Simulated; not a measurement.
# From PBEsol to G0W0: Te2Mo (layers cut from the bulk crystal)

Wanted: the fundamental gap of Te2Mo (layers cut from the bulk crystal) with a many-body correction, and what it costs.

Main program and level: unnamed code; PBEsol, then G0W0 on it, plane waves, PAW.

## 1. Set-up

The cell holds 6 atoms: 4 Te and 2 Mo. Cell: a = 3.518 Å, b = 3.518 Å, c = 48.400 Å, α = 90.0°, β = 90.0°, γ = 120.0°. It derives from Te2Mo. Regions: layer 1, 3 atoms (2 Te and 1 Mo); layer 2, 3 atoms (2 Te and 1 Mo). Vacuum lies along c.

Structure file:

```cif
data_structure
_symmetry_space_group_name_H-M 'P 1'
_symmetry_Int_Tables_number 1
_cell_length_a 3.5182
_cell_length_b 3.5182
_cell_length_c 48.4000
_cell_angle_alpha 90.000
_cell_angle_beta 90.000
_cell_angle_gamma 120.000
_cell_volume 518.82
loop_
_atom_site_label
_atom_site_type_symbol
_atom_site_fract_x
_atom_site_fract_y
_atom_site_fract_z
_atom_site_occupancy
Te1 Te 0.33333 0.66667 0.39058 1
Mo2 Mo 0.66667 0.33333 0.42782 1
Te3 Te 0.33333 0.66667 0.46507 1
Te4 Te 0.66667 0.33333 0.53493 1
Mo5 Mo 0.33333 0.66667 0.57218 1
Te6 Te 0.66667 0.33333 0.60942 1
```

The start is a generated structure, not a measured one. At the settings of the band run the largest force is still 0.12 eV/Å. Spin-orbit coupling is left out unless a step names it. The default PAW set here is soft_2. Its files were made with PBE. The Coulomb interaction is cut off across the vacuum.

## 2. Relaxing the structure

Gaps follow bond lengths, so the structure is brought to rest first.

This step: DFT, PBEsol-D3(BJ), plane waves, PAW.

File input.yaml:

```yaml
crystal:
  lattice:
    - [3.5182, 0.0, 0.0]
    - [-1.7591, 3.0468505756, 0.0]
    - [0.0, 0.0, 48.4]
  atoms:
    - { symbol: Te, position: [0.33333333, 0.66666667, 0.3905786247] }
    - { symbol: Mo, position: [0.66666667, 0.33333333, 0.4278223112] }
    - { symbol: Te, position: [0.33333333, 0.66666667, 0.4650659977] }
    - { symbol: Te, position: [0.66666667, 0.33333333, 0.5349340023] }
    - { symbol: Mo, position: [0.33333333, 0.66666667, 0.5721776888] }
    - { symbol: Te, position: [0.66666667, 0.33333333, 0.6094213753] }
  periodic: [true, true, false]
kpoints:
  mp_grid: { grid: [9, 9, 1] }
hamiltonian:
  xc: pbesol
  dispersion: d3bj
scf:
  occupations: { method: fermi_dirac, width: 0.02 }
relax:
  f_tol: 0.01
  max_steps: 100
  cell: {}
```

Started as:

```sh
$ dft run input.yaml --threads 32 --pin off --max-ram 129024MiB --backend cuda --events-out ev --progress --plain --runs-dir out --devices 1 --max-vram 157GiB  # rebuilt from the run's record
```

Numbers of over 12 decimals in the logs are rounded to 6 here.

Output:

```text
The last accepted step is kept in <dir> (removed where the run ends without a failure and the disk answers)
GPUs: using 1 of 1 available (devices: 1).
Engine: dft, aarch64-unknown-linux-gnu
Pseudopotentials: kind: paw
Pseudopotential: Te, paw, valence charge 16, recommended cutoff 420 eV (normal), Te.paw
Pseudopotential: Mo, paw, valence charge 14, recommended cutoff 420 eV (normal), Mo.paw
Functional definition: PBEsol
  exchange = pbesol_x
  correlation = pbesol_c
[...]
Crystal: 6 atoms, lattice volume = 518.820 Å³
Basis set: ecut = 420 eV, 10115 PW (Γ), exchange–correlation on 48×48×648 points (8 copies of the dense FFT grid, shifted against one another)
Bands: 56, of which v1, the nominal top of the filled ones, is band 46 counted from 1 (45 counted from 0)
Symmetry: 12 space group operations
Space group: P-3m1 (ITA 164), of the structure as read, at distance tolerance 8.0e-5 Å
k-points: 12 of 81
Non-local potential: Te, projectors of the file, l = 0: 2, l = 1: 2, l = 2: 2, l = 3: 2
Non-local potential: Mo, projectors of the file, l = 0: 3, l = 1: 2, l = 2: 2, l = 3: 1
PAW form: soft (Blöchl's): semilocal exchange-correlation on the pseudo side does not see the compensation charge
PAW frozen core: Te, regenerated for the run's functional, and the local potential with it (the file was generated under x = pbe(κ = 0.804, μ = 0.219515), c = pbe(β = 0.066725))
PAW frozen core: Mo, regenerated for the run's functional, and the local potential with it (the file was generated under x = pbe(κ = 0.804, μ = 0.219515), c = pbe(β = 0.066725))
PAW one-centre angular grid: Te, 590 points (default); XC on 64 Gauss nodes
PAW one-centre angular grid: Mo, 590 points (default); XC on 64 Gauss nodes
Initial density: superposition of atomic densities (neutral atoms: chi_scale 0, normalization atom), corrected by the library's trained network
Initial wavefunctions: pseudopotential atomic-orbital guess
[...]
Functional: x = pbesol(κ = 0.804, μ = 0.123457), c = pbesol(β = 0.046)
SCF iter   1: F=—  HF=-37405.185160 eV  |F-HF|=—  |Δ(HF+E_count)|=         —  Δρ=3.04e-3  dr2=1.01e-1  ethr=1.77e-3  ⟨swp⟩=17.2  Hψ=4399  notcnv=0  defer=1
preconditioner: auto → Resta (q_TF=auto, 2.045 Å⁻¹)  ε∞=2.8  [insulator: Δε(μ)=0.995 eV  Ē_g=7.346 eV  σ=0.020 eV  W_gap=1.00  n_scr=30 (ndim 8)  ℏωp=9.8 eV  f_vac=0.700  D(μ)=0.00/eV (n_scr^D=0)  ε∞_Penn≈2.8  vacuum switching on, ρ_ref=3.9e-3 e/Å³]
SCF iter   2: F=—  HF=-37405.196327 eV  |F-HF|=—  |Δ(HF+E_count)|=   1.12e-2  Δρ=2.21e-3  dr2=2.06e-1  ethr=1.10e-4  ⟨swp⟩=4.4  Hψ=1562  notcnv=0  defer=36
[...]
SCF iter   9: F=-37405.184194 eV  HF=-37405.184194 eV  |F-HF|=5.32e-9  |Δ(HF+E_count)|=   2.20e-7  Δρ=1.72e-6  dr2=3.16e-8  ethr=1.09e-10  ⟨swp⟩=7.0  Hψ=2817  notcnv=0
SCF 1 converged in 9 iterations: F = -37405.184194 eV  dr2 = 3.16e-8
  greatest PAW one-centre occupation: 0.999 electrons in one spin orbital (limit 2), on the Mo atom at site 4 (counted from 0), in its partial waves of l = 0
relax step   1: F+E_penalty+E_count = -37405.18419369 eV  Δ(F+E_penalty+E_count) = +0.000e0 eV  max|allowed force component| = 2.492e-1 eV/Å  Δτ_max = 0.0000 Å  P = -5.988 N/m  Ω = 518.820 Å³  fix = [c, alpha, beta]  reactions: c +0.000 N/m  (9 SCF iters, dr2 threshold 1.00e-7 eV, accepted)
[...]
Crystal: 6 atoms, lattice volume = 483.250 Å³
Basis set: ecut = 420 eV, 9485 PW (Γ), exchange–correlation on 48×48×648 points (8 copies of the dense FFT grid, shifted against one another)
[...]
iter 1 solved again at ethr=4.45e-4 eV; its pass at ethr=3.10e-3 eV (dr2=4.10e-1 eV) is discarded
SCF iter   1: F=—  HF=-37405.383099 eV  |F-HF|=—  |Δ(HF+E_count)|=         —  Δρ=8.76e-3  dr2=4.12e-1  ethr=4.45e-4  ⟨swp⟩=3.2  Hψ=4573  notcnv=0  defer=1
preconditioner: auto → Resta (q_TF=auto, 2.069 Å⁻¹)  ε∞=2.7  [insulator: Δε(μ)=0.758 eV  Ē_g=7.711 eV  σ=0.020 eV  W_gap=1.00  n_scr=30 (ndim 8)  ℏωp=10.1 eV  f_vac=0.705  D(μ)=0.00/eV (n_scr^D=0)  ε∞_Penn≈2.7  vacuum switching on, ρ_ref=4.3e-3 e/Å³]
SCF iter   2: F=—  HF=-37405.325049 eV  |F-HF|=—  |Δ(HF+E_count)|=   5.80e-2  Δρ=4.75e-3  dr2=3.24e-1  ethr=4.45e-4  ⟨swp⟩=4.5  Hψ=1279  notcnv=0  defer=2
[...]
SCF 2 converged in 10 iterations: F = -37405.289493 eV  dr2 = 2.06e-7
[...]
SCF 3 converged in 8 iterations: F = -37405.302887 eV  dr2 = 1.64e-7
[...]
SCF 4 converged in 9 iterations: F = -37405.318338 eV  dr2 = 7.05e-8
[...]
SCF 5 converged in 8 iterations: F = -37405.318608 eV  dr2 = 7.83e-8
[...]
SCF 6 converged in 7 iterations: F = -37405.319079 eV  dr2 = 2.17e-8
[...]
iter 1 solved again at ethr=7.98e-8 eV; its pass at ethr=3.10e-3 eV (dr2=7.34e-5 eV) is discarded
SCF iter   1: F=—  HF=-37405.317148 eV  |F-HF|=—  |Δ(HF+E_count)|=         —  Δρ=2.99e-5  dr2=6.42e-7  ethr=7.98e-8  ⟨swp⟩=7.4  Hψ=7709  notcnv=0
[...]
SCF iter   2: F=—  HF=-37405.317761 eV  |F-HF|=—  |Δ(HF+E_count)|=   6.13e-4  Δρ=1.49e-5  dr2=2.27e-7  ethr=6.98e-10  ⟨swp⟩=4.8  Hψ=1919  notcnv=0
SCF iter   3: F=—  HF=-37405.317761 eV  |F-HF|=—  |Δ(HF+E_count)|=   2.25e-7  Δρ=7.16e-6  dr2=9.39e-7  ethr=2.47e-10  ⟨swp⟩=2.8  Hψ=1333  notcnv=0  recentre
SCF iter   4: F=—  HF=-37405.317761 eV  |F-HF|=—  |Δ(HF+E_count)|=   8.69e-8  Δρ=2.63e-6  dr2=1.67e-8  ethr=2.47e-10  ⟨swp⟩=3.1  Hψ=1117  notcnv=0
[...]
SCF iter   6: F=—  HF=-37405.317761 eV  |F-HF|=—  |Δ(HF+E_count)|=  8.44e-10  Δρ=2.66e-7  dr2=2.90e-10  ethr=1.81e-11  ⟨swp⟩=2.9  Hψ=972  notcnv=0
SCF iter   7: F=—  HF=-37405.317761 eV  |F-HF|=—  |Δ(HF+E_count)|=   1.03e-9  Δρ=6.17e-8  dr2=3.41e-11  ethr=1.00e-12  ⟨swp⟩=3.9  Hψ=1415  notcnv=0
SCF iter   8: F=-37405.317761 eV  HF=-37405.317761 eV  |F-HF|=1.60e-10  |Δ(HF+E_count)|=  1.02e-10  Δρ=2.63e-8  dr2=3.97e-12  ethr=1.00e-12  ⟨swp⟩=13.0  Hψ=4343  notcnv=0
SCF 7 converged in 8 iterations: F = -37405.317761 eV  dr2 = 3.97e-12
relax step   7: F+E_penalty+E_count = -37405.31776085 eV  Δ(F+E_penalty+E_count) = +1.318e-3 eV  max|allowed force component| = 1.203e-3 eV/Å  Δτ_max = 0.0000 Å  P = +0.010 N/m  Ω = 495.698 Å³  fix = [c, alpha, beta]  reactions: c +0.000 N/m  stress off target by 9.54e-3 N/m on what of the cell is left free  SCF on the basis re-selected at this cell (its energy is not comparable with the rows above)  (8 SCF iters)
basis re-selected at this cell: Δ(F+E_penalty+E_count) = +1.318e-3 eV, ΔP = +0.001 N/m vs the last step (what re-selecting the basis moved, of the pressure what is left beyond the Pulay correction that the steps carried, after the strain that the cell walked since its last selection, with what the two solves' SCF thresholds leave and, on support functions, any second-order correction that the steps lacked; it is no m [...]
SCF converged after 8 iterations
Free energy (F): -37405.317761 eV
Harris-Foulkes:  -37405.317761 eV  (|F-HF|=1.60e-10)
Internal energy: -37405.317761 eV  (E = F + TS)
E sigma→0 (E₀):  -37405.317761 eV
Fermi energy:    -4.234389 eV
--- Per-component energies (eV) ---
  E_band       = -2725.545486
  E_kinetic    = 1616.019528
  E_local      = -592833.863869  (includes V_loc(G=0)·N_el)
  E_nonlocal   = -938.903555
  E_hartree    = 296062.575882
  E_xc         = -862.736423
  E_vxc        = -879.530818  (∫ρ·V_xc dr)
  E_paw        = -24628.897306  (= ΣΔE_a)
  E_vpaw       = -1814.418652  (= ΣTr[D̂ρ^β])
  E_aug_tail   = -0.000629  (compensation charges beyond the density's cutoff)
  E_ewald      = 284181.326363
  E_disp       = -2.755610  (pairwise vdW)
  E_core_change = 1.917859  (= ΣΔE_core)
  E_smearing   = -0.000000  (= −TS)
  E_closure    = 0.000000  (closes the sum)
  Σ components = -37405.317761   (vs F -37405.317761, Δ=0.00e0)
--- Forces (eV/Å), atoms counted from 1 ---
  atom   1  Te     0.00000000    -0.00000000     0.00114675
  atom   2  Mo     0.00000000     0.00000000    -0.00078897
  atom   3  Te     0.00000000    -0.00000000     0.00120346
  atom   4  Te    -0.00000000     0.00000000    -0.00120346
  atom   5  Mo     0.00000000    -0.00000000     0.00078897
  atom   6  Te    -0.00000000     0.00000000    -0.00114675
  max |Σ_I F_I| component: 9.25e-18 eV/Å
--- 2D stress c σ (N/m, compression-positive) ---
        0.009539       0.000000      -0.000000
        0.000000       0.009539       0.000000
       -0.000000       0.000000       0.000000
  P = ½ c Tr σ = 0.0095 N/m
--- Band table (eV; the first three rows and the last of 12) ---
[... rows of the band table ...]
  ° read free of the cell's end (the report's vacuum.weakly_bound_levels)
--- Relaxed structure (6 steps of the walk, 6 accepted, 1 SCFs on fresh bases) ---
  F+E_penalty+E_count = -37405.31776085 eV   max|allowed force component| = 1.203e-3 eV/Å   (the final SCF, on the basis selected at the relaxed cell)
  cell:  # Å, volume = 495.6979 Å³
    - [3.438908, 0.0, 0]
    - [-1.719454, 2.978181, 0]
    - [0, 0, 48.4]
  atoms:
    - { symbol: Te, position: [0.333333, 0.666667, 0.393593] }
    - { symbol: Mo, position: [0.666667, 0.333333, 0.431080] }
    - { symbol: Te, position: [0.333333, 0.666667, 0.468642] }
    - { symbol: Te, position: [0.666667, 0.333333, 0.531358] }
    - { symbol: Mo, position: [0.333333, 0.666667, 0.568920] }
    - { symbol: Te, position: [0.666667, 0.333333, 0.606407] }
```

Run time: 3.5 s. Hardware: 1 × NVIDIA GB200 with 32 threads of Arm Neoverse V2, shared host; peak memory 1.3 GiB; 21 s of CPU time.

Step by step:

| step | energy less that of the first step (eV) | largest force component (eV/Å) | volume (Å³) |
| --- | --- | --- | --- |
| 1 | 0.0000 | 0.2492 | 518.82 |
| 2 | -0.1053 | 0.2175 | 483.25 |
| 3 | -0.1187 | 0.2007 | 500.67 |
| 4 | -0.1341 | 0.0390 | 495.91 |
| 5 | -0.1344 | 0.0568 | 495.32 |
| 6 | -0.1349 | 0.0013 | 495.70 |
| 7* | -0.1336 | 0.0012 | 495.70 |

Relaxation steps marked * repeat the geometry before them on a plane-wave basis chosen anew for their cell, so energy and pressure can jump there.

The run keeps the 12 symmetry operations that it works with, so distortions that break them were not tested.

| cell as run | before | after | change |
| --- | --- | --- | --- |
| a (Å) | 3.518 | 3.439 | -2.3 % |
| b (Å) | 3.518 | 3.439 | -2.3 % |

The atoms that moved most (Å, along periodic axes as changes of fractional coordinates times the final cell, across vacuum about the mean position):

| atom | dx | dy | dz | length |
| --- | --- | --- | --- | --- |
| Te3 | 0.000 | 0.000 | 0.173 | 0.173 |
| Te4 | 0.000 | 0.000 | -0.173 | 0.173 |
| Mo2 | 0.000 | 0.000 | 0.158 | 0.158 |
| Mo5 | 0.000 | 0.000 | -0.158 | 0.158 |
| Te6 | 0.000 | 0.000 | -0.146 | 0.146 |
| Te1 | 0.000 | 0.000 | 0.146 | 0.146 |

Final coordinates:

```cif
data_structure
_symmetry_space_group_name_H-M 'P 1'
_symmetry_Int_Tables_number 1
_cell_length_a 3.4389
_cell_length_b 3.4389
_cell_length_c 48.4000
_cell_angle_alpha 90.000
_cell_angle_beta 90.000
_cell_angle_gamma 120.000
_cell_volume 495.70
loop_
_atom_site_label
_atom_site_type_symbol
_atom_site_fract_x
_atom_site_fract_y
_atom_site_fract_z
_atom_site_occupancy
Te1 Te 0.33333 0.66667 0.39359 1
Mo2 Mo 0.66667 0.33333 0.43108 1
Te3 Te 0.33333 0.66667 0.46864 1
Te4 Te 0.66667 0.33333 0.53136 1
Mo5 Mo 0.33333 0.66667 0.56892 1
Te6 Te 0.66667 0.33333 0.60641 1
```

## 3. Bands along the symmetry lines

The cheap functional maps the bands first; the places of the edges decide which points the dearer methods must see.

This step: DFT, PBEsol, plane waves, PAW.

The cell differs from the one that the last finished run ended in (c 48.400 → 43.800 Å).

File input.yaml:

```yaml
crystal:
  lattice:
    - [3.4389077306, 0.0, 0.0]
    - [-1.7194538653, 2.978181456, 0.0]
    - [0.0, 0.0, 43.8]
  atoms:
    - { symbol: Te, position: [0.3333333333, 0.6666666667, 0.3824180727] }
    - { symbol: Mo, position: [0.6666666667, 0.3333333333, 0.4238418147] }
    - { symbol: Te, position: [0.3333333333, 0.6666666667, 0.4653490213] }
    - { symbol: Te, position: [0.6666666667, 0.3333333333, 0.5346509787] }
    - { symbol: Mo, position: [0.3333333333, 0.6666666667, 0.5761581853] }
    - { symbol: Te, position: [0.6666666667, 0.3333333333, 0.6175819273] }
  periodic: [true, true, false]
kpoints:
  mp_grid: { grid: [6, 6, 1] }
  band_path:
    path:
      - [0, 0, 0]
      - [0.5, 0, 0]
      - [0.3333333333333, 0.3333333333333, 0]
      - [0, 0, 0]
    npoints: 6
hamiltonian:
  xc: pbesol
scf:
  occupations: { method: fermi_dirac, width: 0.02 }
  n_extra_bands: 6
output:
  eigenvalues: true
  forces: true
  stress: true
```

Output:

```text
[...]
GPUs: using 1 of 1 available (devices: 1).
[...]
device memory: the entry about to start is reckoned to put 12.7 GiB on a device that reports 182.5 GiB free (of which the cap on the GPU budget leaves the run 157.0 GiB)
GPU FFT provider: cuFFT
GPU libraries: cuBLAS 13.8.1, cuFFT 12.4.0, cuSOLVER 12.3.2
GPU matrix products: emulated (plane waves: as basis.precision tells), large ones in fixed point in workspaces of 1.00 GiB
Crystal: 6 atoms, lattice volume = 448.586 Å³
Basis set: ecut = 420 eV, 8715 PW (Γ), exchange–correlation on 48×48×600 points (8 copies of the dense FFT grid, shifted against one another)
Bands: 52, of which v1, the nominal top of the filled ones, is band 46 counted from 1 (45 counted from 0)
Symmetry: 12 space group operations
[...]
k-points: 7 of 36
[...]
GPU buffer pool allocated for 172800 grid points (all kernels)
GPU transforms: local potential and band sums: pruned to the plane-wave sphere, on 24×24×300
[...]
SCF iter   1: F=—  HF=-37402.568544 eV  |F-HF|=—  |Δ(HF+E_count)|=         —  Δρ=3.48e-3  dr2=1.16e-1  ethr=1.77e-3  ⟨swp⟩=15.6  Hψ=2245  notcnv=0
[...]
SCF iter  10: F=-37402.561593 eV  HF=-37402.561593 eV  |F-HF|=9.90e-9  |Δ(HF+E_count)|=   3.84e-8  Δρ=6.25e-7  dr2=5.26e-9  ethr=1.09e-10  ⟨swp⟩=14.7  Hψ=1989  notcnv=0
SCF 1 converged in 10 iterations: F = -37402.561593 eV  dr2 = 5.26e-9
[...]
NSCF: frozen V_eff on 19 k-points, pencils in batches of 32, up to order 232
SCF converged after 10 iterations
Free energy (F): -37402.561593 eV
[...]
Internal energy: -37402.561593 eV  (E = F + TS)
E sigma→0 (E₀):  -37402.561593 eV
Fermi energy:    -4.225872 eV
[...]
--- Forces (eV/Å), atoms counted from 1 ---
  atom   1  Te     0.00000000    -0.00000000    -0.11754624
  atom   2  Mo     0.00000000     0.00000000    -0.08534683
  atom   3  Te     0.00000000    -0.00000000    -0.03940940
  atom   4  Te     0.00000000     0.00000000     0.03940940
  atom   5  Mo     0.00000000    -0.00000000     0.08534683
  atom   6  Te    -0.00000000     0.00000000     0.11754624
  max |Σ_I F_I| component: 2.78e-17 eV/Å
--- 2D stress c σ (N/m, compression-positive) ---
        4.502576       0.000000       0.000000
       -0.000000       4.502576       0.000000
        0.000000       0.000000       0.000000
  P = ½ c Tr σ = 4.5026 N/m
--- Band table (eV; the first three rows and the last of 7) ---
[... rows of the band table ...]
  ° read free of the cell's end (the report's vacuum.weakly_bound_levels)
```

It took 1.7 s on 1 × NVIDIA GB200 with 32 threads; peak memory 1.2 GiB.

The column dr2 measures how far the density is from self-consistency, as an energy; F and HF (Harris–Foulkes) agree once it is small.

Numbers from this step:

* filled bands: 46
* gap: 0.7385 eV
* valence top at: Γ
* conduction bottom at: k = (0.222, 0.222, 0.000)
* least direct gap: 1.260 eV
* cell height: 43.8 Å
* thickness between outer atoms: 10.30 Å
* ionisation potential (top face): 4.585 eV
* electron affinity (top face): 3.846 eV

The gap is indirect, with the least direct gap 0.52 eV higher.

The electronic bands at the labelled points (eV, zero at the top of the highest nominally filled band):

| point | band 43 | band 44 | band 45 | band 46 | band 47 | band 48 | band 49 | band 50 |
| --- | --- | --- | --- | --- | --- | --- | --- | --- |
| Γ | -1.08 | -1.05 | -1.05 | 0.00 | 2.98 | 2.98 | 3.16 | 3.16 |
| halfway | -1.27 | -1.21 | -1.14 | -1.08 | 1.17 | 1.46 | 1.89 | 2.00 |
| M | -1.18 | -1.16 | -0.56 | -0.27 | 1.33 | 1.38 | 1.48 | 1.76 |
| halfway | -2.21 | -1.93 | -0.62 | -0.39 | 1.24 | 1.35 | 1.67 | 1.92 |
| K | -2.12 | -2.12 | -0.46 | -0.23 | 1.03 | 1.03 | 1.06 | 1.79 |
| halfway | -1.21 | -1.16 | -0.90 | -0.75 | 0.75 | 1.23 | 1.59 | 1.70 |
| Γ | -1.08 | -1.05 | -1.05 | 0.00 | 2.98 | 2.98 | 3.16 | 3.16 |

The electronic bands as a text plot (rows in eV):

```
    3.0 |++                                                    ++
    2.8 |  +++                                             ++++
    2.5 |  +++                                             ++++
    2.3 |     ++++                                     ++++
    2.0 |     +++++++           ++++++     ++++
    1.7 |     ++++   +++++++++++  ++  +++++    ++++++++++++
    1.5 |         ++++++++++++++++++           ++++++++++++
    1.2 |         ++++++++++++  ++++++++   ++++++++++++
    1.0 |                             +++++++++
    0.7 |                                      ++++++++
    0.4 |
    0.2 |
   -0.1 |*****                                             ******
   -0.3 |     ****      ***********************
   -0.6 |            *******************   ********    ****
   -0.9 |            ***                       ****************
   -1.1 |************   ******                     **************
   -1.4 |     **************  **                           ****
   -1.6 |            ***        **             ****    ****
   -1.9 |               ****    ******     ****    ****
   -2.2 |                   ****  *************
   -2.4 |                         **
   -2.7 |                                      ****
   -2.9 |                           ***********
         Γ                   M           K                      Γ
```

(Continued in part 2 of 2.)

[Paths, hosts, dates, memory and timing lines, banners, echoed tables and standing remarks are left out of the program output.]

[Logs are printed without paths, hosts, clocks, repeated set-up lines and the standing remarks that a program may print on its own settings, such as how far it seeks lower states.]

[Runs of the session that timed out or met a known fault of the program may be left out.]

[Cells called generated may have been cut or substituted from an entry of the Crystallography Open Database or the Materials Project.]

[Hosts, paths, dates, database ids (printed as entryN), source tags and the programs' standing remarks are cut or masked in the printed files.]
